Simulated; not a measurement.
# The self-interstitial Si_i (4-fold void) in Si3N4 (P6_3/m) at charge +4

One charge state (+4) of a self-interstitial in Si3N4 (P6_3/m), run in a cell of 126 host atoms with 1 Si put in.

Main program and level: unnamed code; plane-wave PAW DFT, PBEsol; relaxation and single points of a defect supercell at fixed charge in a uniform background.

### Step 1. The starting structure

The cell holds 127 atoms: 55 Si and 72 N. Its edges and angles: a = 13.206 Å, b = 13.206 Å, c = 8.731 Å, α = 90.0°, β = 90.0°, γ = 120.0°. It derives from Si3N4 (space group P6_3/m). Nearest the centre at fractional (0.354, 0.639, 0.218): Si127 at 0.00 Å, N25 at 2.21 Å, Si2 at 2.21 Å, N29 at 2.21 Å, N35 at 2.21 Å, N71 at 2.54 Å, Si5 at 2.58 Å, Si11 at 2.85 Å. The cell carries charge +4.

Known beforehand: the electronic dielectric constant, (4.29, 4.29, 4.37), and the static one, (8.29, 8.29, 8.25), from a response run on this crystal (DFPT, PBEsol) at that run's own cell.

The cell's shortest repeat is 8.7 Å.

The total moment is held at 2 μB.

### Step 2. Relaxing the atoms, PBEsol

Each atom starts 0.05 Å or so off its site in a random direction. Forces are taken at one point at (¼, ¼, ¼). The cell holds 4 electrons fewer than the neutral one, with a uniform background that keeps it neutral on the whole. The moment is locked at 2 μB to get this spin state; other moments, where tried, are runs of their own.

qp4_M2.relax/input.yaml

```yaml
crystal:
  lattice:
    - [11.43668588, 6.60297367, 0.0]
    - [-11.43668588, 6.60297367, 0.0]
    - [0.0, 0.0, 8.73076733]
  atoms:
    - { symbol: Si, position: [0.01950046, 0.80655545, 0.25] }
    - { symbol: Si, position: [0.3528338, 0.47322211, 0.25] }
    - { symbol: Si, position: [0.68616713, 0.13988878, 0.25] }
    - { symbol: Si, position: [0.21294502, 0.01950046, 0.08333333] }
    - { symbol: Si, position: [0.54627835, 0.68616713, 0.08333333] }
    - { symbol: Si, position: [0.87961168, 0.3528338, 0.08333333] }
    - { symbol: Si, position: [0.13988878, 0.45372165, 0.08333333] }
    - { symbol: Si, position: [0.47322211, 0.12038832, 0.08333333] }
    - { symbol: Si, position: [0.80655545, 0.78705498, 0.08333333] }
    - { symbol: Si, position: [0.19344455, 0.21294502, 0.25] }
    - { symbol: Si, position: [0.52677789, 0.87961168, 0.25] }
    - { symbol: Si, position: [0.86011122, 0.54627835, 0.25] }
    - { symbol: Si, position: [0.12038832, 0.6471662, 0.25] }
    - { symbol: Si, position: [0.45372165, 0.31383287, 0.25] }
    - { symbol: Si, position: [0.78705498, 0.98049954, 0.25] }
    - { symbol: Si, position: [0.31383287, 0.86011122, 0.08333333] }
    - { symbol: Si, position: [0.6471662, 0.52677789, 0.08333333] }
    - { symbol: Si, position: [0.98049954, 0.19344455, 0.08333333] }
    - { symbol: "N", position: [0.0, 0.66666667, 0.25] }
    - { symbol: "N", position: [0.33333333, 0.33333333, 0.25] }
    - { symbol: "N", position: [0.66666667, 0.0, 0.25] }
    - { symbol: "N", position: [0.0, 0.33333333, 0.08333333] }
    - { symbol: "N", position: [0.33333333, 0.0, 0.08333333] }
    - { symbol: "N", position: [0.66666667, 0.66666667, 0.08333333] }
    - { symbol: "N", position: [0.21345843, 0.45653274, 0.25] }
    - { symbol: "N", position: [0.54679176, 0.12319941, 0.25] }
    - { symbol: "N", position: [0.8801251, 0.78986608, 0.25] }
    - { symbol: "N", position: [0.09025902, 0.8801251, 0.08333333] }
    - { symbol: "N", position: [0.42359235, 0.54679176, 0.08333333] }
    - { symbol: "N", position: [0.75692569, 0.21345843, 0.08333333] }
    - { symbol: "N", position: [0.12319941, 0.57640765, 0.08333333] }
    - { symbol: "N", position: [0.45653274, 0.24307431, 0.08333333] }
    - { symbol: "N", position: [0.78986608, 0.90974098, 0.08333333] }
    - { symbol: "N", position: [0.21013392, 0.09025902, 0.25] }
    - { symbol: "N", position: [0.54346726, 0.75692569, 0.25] }
    - { symbol: "N", position: [0.87680059, 0.42359235, 0.25] }
    - { symbol: "N", position: [0.1198749, 0.21013392, 0.08333333] }
    - { symbol: "N", position: [0.45320824, 0.87680059, 0.08333333] }
    - { symbol: "N", position: [0.78654157, 0.54346726, 0.08333333] }
    - { symbol: "N", position: [0.24307431, 0.78654157, 0.25] }
    - { symbol: "N", position: [0.57640765, 0.45320824, 0.25] }
    - { symbol: "N", position: [0.90974098, 0.1198749, 0.25] }
    - { symbol: Si, position: [0.01950046, 0.80655545, 0.58333333] }
    - { symbol: Si, position: [0.3528338, 0.47322211, 0.58333333] }
    - { symbol: Si, position: [0.68616713, 0.13988878, 0.58333333] }
    - { symbol: Si, position: [0.21294502, 0.01950046, 0.41666667] }
    - { symbol: Si, position: [0.54627835, 0.68616713, 0.41666667] }
    - { symbol: Si, position: [0.87961168, 0.3528338, 0.41666667] }
    - { symbol: Si, position: [0.13988878, 0.45372165, 0.41666667] }
    - { symbol: Si, position: [0.47322211, 0.12038832, 0.41666667] }
    - { symbol: Si, position: [0.80655545, 0.78705498, 0.41666667] }
    - { symbol: Si, position: [0.19344455, 0.21294502, 0.58333333] }
    - { symbol: Si, position: [0.52677789, 0.87961168, 0.58333333] }
    - { symbol: Si, position: [0.86011122, 0.54627835, 0.58333333] }
    - { symbol: Si, position: [0.12038832, 0.6471662, 0.58333333] }
    - { symbol: Si, position: [0.45372165, 0.31383287, 0.58333333] }
    - { symbol: Si, position: [0.78705498, 0.98049954, 0.58333333] }
    - { symbol: Si, position: [0.31383287, 0.86011122, 0.41666667] }
    - { symbol: Si, position: [0.6471662, 0.52677789, 0.41666667] }
    - { symbol: Si, position: [0.98049954, 0.19344455, 0.41666667] }
    - { symbol: "N", position: [0.0, 0.66666667, 0.58333333] }
    - { symbol: "N", position: [0.33333333, 0.33333333, 0.58333333] }
    - { symbol: "N", position: [0.66666667, 0.0, 0.58333333] }
    - { symbol: "N", position: [0.0, 0.33333333, 0.41666667] }
    - { symbol: "N", position: [0.33333333, 0.0, 0.41666667] }
    - { symbol: "N", position: [0.66666667, 0.66666667, 0.41666667] }
    - { symbol: "N", position: [0.21345843, 0.45653274, 0.58333333] }
    - { symbol: "N", position: [0.54679176, 0.12319941, 0.58333333] }
    - { symbol: "N", position: [0.8801251, 0.78986608, 0.58333333] }
    - { symbol: "N", position: [0.09025902, 0.8801251, 0.41666667] }
    - { symbol: "N", position: [0.42359235, 0.54679176, 0.41666667] }
    - { symbol: "N", position: [0.75692569, 0.21345843, 0.41666667] }
    - { symbol: "N", position: [0.12319941, 0.57640765, 0.41666667] }
    - { symbol: "N", position: [0.45653274, 0.24307431, 0.41666667] }
    - { symbol: "N", position: [0.78986608, 0.90974098, 0.41666667] }
    - { symbol: "N", position: [0.21013392, 0.09025902, 0.58333333] }
    - { symbol: "N", position: [0.54346726, 0.75692569, 0.58333333] }
    - { symbol: "N", position: [0.87680059, 0.42359235, 0.58333333] }
    - { symbol: "N", position: [0.1198749, 0.21013392, 0.41666667] }
    - { symbol: "N", position: [0.45320824, 0.87680059, 0.41666667] }
    - { symbol: "N", position: [0.78654157, 0.54346726, 0.41666667] }
    - { symbol: "N", position: [0.24307431, 0.78654157, 0.58333333] }
    - { symbol: "N", position: [0.57640765, 0.45320824, 0.58333333] }
    - { symbol: "N", position: [0.90974098, 0.1198749, 0.58333333] }
    - { symbol: Si, position: [0.01950046, 0.80655545, 0.91666667] }
    - { symbol: Si, position: [0.3528338, 0.47322211, 0.91666667] }
    - { symbol: Si, position: [0.68616713, 0.13988878, 0.91666667] }
    - { symbol: Si, position: [0.21294502, 0.01950046, 0.75] }
    - { symbol: Si, position: [0.54627835, 0.68616713, 0.75] }
    - { symbol: Si, position: [0.87961168, 0.3528338, 0.75] }
    - { symbol: Si, position: [0.13988878, 0.45372165, 0.75] }
    - { symbol: Si, position: [0.47322211, 0.12038832, 0.75] }
    - { symbol: Si, position: [0.80655545, 0.78705498, 0.75] }
    - { symbol: Si, position: [0.19344455, 0.21294502, 0.91666667] }
    - { symbol: Si, position: [0.52677789, 0.87961168, 0.91666667] }
    - { symbol: Si, position: [0.86011122, 0.54627835, 0.91666667] }
    - { symbol: Si, position: [0.12038832, 0.6471662, 0.91666667] }
    - { symbol: Si, position: [0.45372165, 0.31383287, 0.91666667] }
    - { symbol: Si, position: [0.78705498, 0.98049954, 0.91666667] }
    - { symbol: Si, position: [0.31383287, 0.86011122, 0.75] }
    - { symbol: Si, position: [0.6471662, 0.52677789, 0.75] }
    - { symbol: Si, position: [0.98049954, 0.19344455, 0.75] }
    - { symbol: "N", position: [0.0, 0.66666667, 0.91666667] }
    - { symbol: "N", position: [0.33333333, 0.33333333, 0.91666667] }
    - { symbol: "N", position: [0.66666667, 0.0, 0.91666667] }
    - { symbol: "N", position: [0.0, 0.33333333, 0.75] }
    - { symbol: "N", position: [0.33333333, 0.0, 0.75] }
    - { symbol: "N", position: [0.66666667, 0.66666667, 0.75] }
    - { symbol: "N", position: [0.21345843, 0.45653274, 0.91666667] }
    - { symbol: "N", position: [0.54679176, 0.12319941, 0.91666667] }
    - { symbol: "N", position: [0.8801251, 0.78986608, 0.91666667] }
    - { symbol: "N", position: [0.09025902, 0.8801251, 0.75] }
    - { symbol: "N", position: [0.42359235, 0.54679176, 0.75] }
    - { symbol: "N", position: [0.75692569, 0.21345843, 0.75] }
    - { symbol: "N", position: [0.12319941, 0.57640765, 0.75] }
    - { symbol: "N", position: [0.45653274, 0.24307431, 0.75] }
    - { symbol: "N", position: [0.78986608, 0.90974098, 0.75] }
    - { symbol: "N", position: [0.21013392, 0.09025902, 0.91666667] }
    - { symbol: "N", position: [0.54346726, 0.75692569, 0.91666667] }
    - { symbol: "N", position: [0.87680059, 0.42359235, 0.91666667] }
    - { symbol: "N", position: [0.1198749, 0.21013392, 0.75] }
    - { symbol: "N", position: [0.45320824, 0.87680059, 0.75] }
    - { symbol: "N", position: [0.78654157, 0.54346726, 0.75] }
    - { symbol: "N", position: [0.24307431, 0.78654157, 0.91666667] }
    - { symbol: "N", position: [0.57640765, 0.45320824, 0.91666667] }
    - { symbol: "N", position: [0.90974098, 0.1198749, 0.91666667] }
    - { symbol: Si, position: [0.353657, 0.639349, 0.218405] }
  host:
    repeats: [1, 1, 3]
    atoms:
      - { symbol: Si, position: [0.01950046, 0.80655545, 0.75] }
      - { symbol: Si, position: [0.3528338, 0.47322211, 0.75] }
      # ... 40 more atoms of the perfect host
total_charge: 4
basis:
  ecutwfc: 420
  xc_grid: 2
hamiltonian:
  xc: pbesol
  pseudopotentials: { kind: paw, paw: { folder: soft_1 }, xc_functional: pbe }
kpoints:
  mp_grid: { grid: [1, 1, 1], shift: [0.25, 0.25, 0.25] }
magnetization:
  spin_polarized: true
  initial_magnetization: 2
  spin_locking: { lock_magnetization: hard }
scf:
  occupations: { method: fixed }
  max_iter: 80
output:
  forces: true
  charged_corrections:
    epsilon: [4.29, 4.29, 4.37]
    static_epsilon: [8.29, 8.29, 8.25]
    defect_position: [0.353657, 0.639349, 0.218405]
relax:
  f_tol: 0.02
  max_steps: 80
  random_displacement: { amplitude: 0.05, seed: 1341 }
checkpoint:
  write: "../qp4_M2.relax.run"
  compress: false
  write_wavefunctions: true
  write_every: 100000
```

Started as:

```bash
> dft run input.yaml --threads 8 --pin off --max-ram 15073MiB --backend cpu --events-out ev --progress --plain --runs-dir out
```

Numbers of over 12 decimals in the logs are rounded to 6 here.

The log of the run:

```text
[... repeated set-up lines and file paths are left out, and long positions are rounded to six places ...]
Engine: dft, aarch64-unknown-linux-gnu
Pseudopotentials: kind: paw
Pseudopotential: Si, paw, valence charge 4, recommended cutoff 420 eV (normal), soft_1/Si.paw
Pseudopotential: N, paw, valence charge 5, recommended cutoff 420 eV (normal), soft_1/N.paw
Functional definition: PBEsol
  exchange = pbesol_x
  correlation = pbesol_c
Crystal: 127 atoms, lattice volume = 1318.628 Å³
Basis set: ecut = 420 eV, 25805 PW (Γ), exchange–correlation on 180×180×120 points (8 copies of the dense FFT grid, shifted against one another)
Bands: 416, of which v1, the nominal top of the filled ones, is band 288 counted from 1 (287 counted from 0)
Symmetry: 1 space group operations
k-points: 1
Non-local potential: Si, projectors of the file, l = 0: 2, l = 1: 2, l = 2: 1
Non-local potential: N, projectors of the file, l = 0: 2, l = 1: 2, l = 2: 1
PAW form: soft (Blöchl's): semilocal exchange-correlation on the pseudo side does not see the compensation charge
PAW frozen core: Si, regenerated for the run's functional, and the local potential with it (the file was generated under x = pbe(κ = 0.804, μ = 0.219515), c = pbe(β = 0.066725))
PAW frozen core: N, regenerated for the run's functional, and the local potential with it (the file was generated under x = pbe(κ = 0.804, μ = 0.219515), c = pbe(β = 0.066725))
PAW one-centre angular grid: Si, 110 points (default); XC on 64 Gauss nodes
PAW one-centre angular grid: N, 110 points (default); XC on 64 Gauss nodes
Initial density: superposition of atomic densities (chi_scale 0.1, normalization cell, long waves kept (reshape's long-wave potential 0.22 eV rms))
Starting moments: Σ|m| = 2 μB on 127 of 127 sites
Initial wavefunctions: pseudopotential atomic-orbital guess
Functional: x = pbesol(κ = 0.804, μ = 0.123457), c = pbesol(β = 0.046)
SCF iter   1: F=—  HF=-61715.945425 eV  |F-HF|=—  |Δ(HF+E_count)|=         —  Δρ=7.73e-2 (↑7.73e-2 ↓7.69e-2)  dr2=3.37e2  dr2_m=1.39e-1  M=2.000 μB ∫|m|=2.016 μB  β_m=0.30  ethr=3.10e-3  ⟨swp⟩=6.0  Hψ=3306  notcnv=0  defer=250
preconditioner: auto → Resta (q_TF=auto, 2.377 Å⁻¹)  ε∞=3.6  [insulator: Δε(μ)=0.075 eV  Ē_g=15.289 eV  n_scr=282 (ndim 8)  ℏωp=24.5 eV  f_vac=0.008  ε∞_Penn≈3.6]
spin=Collinear: Resta preconditioning applied to the charge; magnetization (m = ρ↑ − ρ↓) channel mixes plain (no charge-response kernel on spin).
SCF iter   2: F=—  HF=-61635.073463 eV  |F-HF|=—  |Δ(HF+E_count)|=    8.09e1  Δρ=3.89e-2 (↑3.89e-2 ↓3.83e-2)  dr2=8.05e1  dr2_m=7.39e-2  M=2.000 μB ∫|m|=2.036 μB  β_m=0.43  ethr=3.10e-3  ⟨swp⟩=3.0  Hψ=1436  notcnv=0  defer=252
SCF iter   3: F=—  HF=-61612.362068 eV  |F-HF|=—  |Δ(HF+E_count)|=    2.27e1  Δρ=1.55e-2 (↑1.46e-2 ↓1.55e-2)  dr2=7.28e0  dr2_m=5.68e-2  M=2.000 μB ∫|m|=2.098 μB  β_m=0.61  ethr=3.10e-3  ⟨swp⟩=3.0  Hψ=1292  notcnv=0  defer=252
SCF iter   4: F=—  HF=-61612.087923 eV  |F-HF|=—  |Δ(HF+E_count)|=   2.74e-1  Δρ=1.33e-2 (↑5.67e-3 ↓1.33e-2)  dr2=8.52e0  dr2_m=3.14e-1  M=2.000 μB ∫|m|=2.267 μB  β_m=0.53  ethr=1.26e-3  ⟨swp⟩=3.0  Hψ=1162  notcnv=0  defer=252
SCF iter   5: F=—  HF=-61611.194685 eV  |F-HF|=—  |Δ(HF+E_count)|=   8.93e-1  Δρ=5.02e-3 (↑2.05e-3 ↓5.02e-3)  dr2=9.77e-1  dr2_m=5.18e-2  M=2.000 μB ∫|m|=2.150 μB  β_m=0.50  ethr=1.26e-3  ⟨swp⟩=2.0  Hψ=787  notcnv=0  defer=249
SCF iter   6: F=—  HF=-61611.161241 eV  |F-HF|=—  |Δ(HF+E_count)|=   3.34e-2  Δρ=2.56e-3 (↑1.19e-3 ↓2.56e-3)  dr2=2.94e-1  dr2_m=1.05e-2  M=2.000 μB ∫|m|=2.136 μB  β_m=0.44  ethr=1.70e-4  ⟨swp⟩=2.0  Hψ=831  notcnv=0  defer=252
SCF iter   7: F=—  HF=-61611.149981 eV  |F-HF|=—  |Δ(HF+E_count)|=   1.13e-2  Δρ=1.63e-3 (↑6.90e-4 ↓1.63e-3)  dr2=1.06e-1  dr2_m=6.87e-3  M=2.000 μB ∫|m|=2.142 μB  β_m=0.52  ethr=5.11e-5  ⟨swp⟩=2.5  Hψ=988  notcnv=0  defer=252
[...]
relax step  11: F+E_penalty+E_count = -61617.74686070 eV  Δ(F+E_penalty+E_count) = -2.619e-8 eV  max|allowed force component| = 1.253e-2 eV/Å  Δτ_max = 0.0000 Å  (5 SCF iters, accepted)
NSCF: frozen V_eff on 1 k-points
[...]
SCF converged after 5 iterations
Magnetization: 2.0000 μB (289.0000 up, 287.0000 down)
Absolute magnetization: 2.1273 μB (∫|ρ↑−ρ↓|, with the PAW one-centre terms)
Spin contamination: 0.0024 ħ² per cell (⟨S²⟩ above its minimum at these occupations)
Per-site moments (μB) at R_I (Å): [(-0.000241461, 0.714611), (0.000153409, 0.688064), (-0.000143911, 0.714237), [... 124 left out ...]
Free energy (F): -61617.746861 eV
Harris-Foulkes:  -61617.746861 eV  (|F-HF|=2.62e-10)
Internal energy: -61617.746861 eV  (E = F + TS)
E sigma→0 (E₀):  -61617.746861 eV
Fermi energy:    8.014636 (↑ 8.014636, ↓ 7.989609) eV
--- Per-component energies (eV) ---
  E_band       = 544.474085
  E_kinetic    = 11921.884658
  E_local      = -17942.942233  (includes V_loc(G=0)·N_el)
  E_nonlocal   = 3684.087603
  E_hartree    = 6300.320991
  E_xc         = -7388.992006
  E_vxc        = -8126.566756  (∫ρ·V_xc dr)
  E_paw        = -36286.048781  (= ΣΔE_a)
  E_vpaw       = -1592.695439  (= ΣTr[D̂ρ^β])
  E_aug_tail   = 0.064400  (compensation charges beyond the density's cutoff)
  E_ewald      = -21909.880445
  E_core_change = 3.758953  (= ΣΔE_core)
  E_smearing   = -0.000000  (= −TS)
  E_closure    = -0.000000  (closes the sum)
  E_deformation_potential = 65.874734  (in the stress; not in F)
  Σ components = -61617.746861   (vs F -61617.746861, Δ=0.00e0)
--- Forces (eV/Å), atoms counted from 1 ---
  atom   1  Si    -0.00036637    -0.00255973     0.00198802
  atom   2  Si     0.00341044    -0.00169226     0.00632196
  [... 2 atoms left out ...]
  atom   5  Si     0.00523797     0.00359216    -0.00081820
  [... 1 atom left out ...]
  atom   7  Si     0.00130342     0.00643917     0.00151217
  [... 3 atoms left out ...]
  atom  11  Si    -0.01097792    -0.00102482    -0.00054647
  [... 13 atoms left out ...]
  atom  25  N      0.00461360    -0.00172857    -0.00929336
  [... 3 atoms left out ...]
  atom  29  N      0.00441402     0.00657545     0.01252682
  [... 5 atoms left out ...]
  atom  35  N     -0.00123880     0.00368274    -0.01143400
  [... 11 atoms left out ...]
  atom  47  Si     0.00758633     0.00249126     0.00550835
  [... 23 atoms left out ...]
  atom  71  N      0.00581843    -0.00244743     0.00751713
  [... 55 atoms left out ...]
  atom 127  Si    -0.00681356    -0.00196908    -0.00265383
  max |Σ_I F_I| component: 1.15e-5 eV/Å
--- Charged-cell corrections in eV (Makov–Payne, q = +4.000 e, ε = [8.290, 8.290, 8.250]) ---
  F (periodic)     = -61617.746861  (uncorrected; the corrections below are reported, never added to it)
  E_corr1          = +3.492632  (monopole, q²α_M/2ε̄L, of the cell on which ε is isotropic)
  F Makov-Payne    = -61614.254229  (F + E_corr1; no measured alignment; for a localised charge, not one spread in a band: unchecked)
  no potential alignment in this run, which stands beside a crystal: run the host's input off dft write-host-input, and read the two finished runs by dft place-levels (neither reads a slab, a wire or a sheet, whose cell leaves a vacuum)
--- Band table (eV) ---
  k-point 0 ↑: bands = ["-10.2752", "-9.6355", "-9.5075", "-9.3070", [... 408 left out ...] "17.2705", "17.3011", "17.3237", "17.3451"]
  k-point 0 ↓: bands = ["-10.2199", "-9.6058", "-9.4745", "-9.2853", [... 408 left out ...] "17.2861", "17.3114", "17.3353", "17.3564"]
--- Relaxed structure (11 steps of the walk, 10 accepted, 0 SCFs on fresh bases) ---
  F+E_penalty+E_count = -61617.74686070 eV   max|allowed force component| = 1.253e-2 eV/Å
  atoms:
    - { symbol: Si, position: [0.019656, 0.807516, 0.250586] }
    - { symbol: Si, position: [0.358978, 0.464803, 0.258028] }
    [... 2 atoms left out ...]
    - { symbol: Si, position: [0.558563, 0.693353, 0.078222] }
    [... 1 atom left out ...]
    - { symbol: Si, position: [0.135461, 0.449047, 0.079372] }
    [... 3 atoms left out ...]
    - { symbol: Si, position: [0.527438, 0.887431, 0.252928] }
    [... 13 atoms left out ...]
    - { symbol: N, position: [0.228332, 0.477311, 0.248174] }
    [... 3 atoms left out ...]
    - { symbol: N, position: [0.416514, 0.558218, 0.088943] }
    [... 5 atoms left out ...]
    - { symbol: N, position: [0.521317, 0.746080, 0.247888] }
    [... 11 atoms left out ...]
    - { symbol: Si, position: [0.546371, 0.684939, 0.421449] }
    [... 23 atoms left out ...]
    - { symbol: N, position: [0.424006, 0.545776, 0.419233] }
    [... 55 atoms left out ...]
    - { symbol: Si, position: [0.346787, 0.646963, 0.173193] }
```

Wall time 7.2 min (8 threads of Arm Neoverse V2, shared host); peak memory 5.6 GiB.

Step by step:

```csv
step,energy less that of the first step (eV),largest force component (eV/Å)
1,0.0000,7.2762
2,-4.1493,3.9547
3,-6.3037,0.5031
4,-6.5210,0.3402
5,-6.5466,0.3513
6,-6.5658,0.1608
7,-6.5194,0.3108
8,-6.5747,0.0923
9,-6.5763,0.0666
10,-6.5776,0.0126
11,-6.5776,0.0125
```

Relaxation step 7 was tried and not accepted.

The atoms that moved most (Å, from the sites as typed, ahead of the random displacement, the mean shift of all atoms taken out):

```csv
atom,dx,dy,dz,length
Si127,-0.166,0.004,-0.399,0.432
N35,-0.130,-0.219,-0.022,0.255
N25,-0.068,0.235,-0.020,0.245
N29,-0.212,0.028,0.045,0.219
Si2,0.166,-0.016,0.066,0.179
Si5,0.057,0.128,-0.049,0.148
Si11,-0.083,0.055,0.022,0.102
N31,0.049,0.059,0.009,0.077
```

The largest force component ends at 0.0125 eV/Å, within the tolerance of 0.02 eV/Å. The energy fell by 6.58 eV, counted from the randomly displaced start.

Neighbours of Si127 at the end:

```csv
atom,distance (Å)
N29,1.960
N25,2.095
N35,2.106
Si2,2.598
N31,2.651
N38,2.672
Si5,2.678
N40,2.824
Si7,2.828
```

[end of part 1 of 2]

[Logs are printed without paths, hosts, clocks, repeated set-up lines and the standing remarks that a program may print on its own settings, such as how far it seeks lower states.]

[Hosts, paths, dates, database ids (printed as entryN), source tags and the programs' standing remarks are cut or masked in the printed files.]

[A defect's name tells the site on which it was built; relaxed atoms can leave that site.]

[For some hosts the program warned that the k-mesh of the response run may be too coarse for force constants and the static dielectric constant; such warnings are not shown here.]
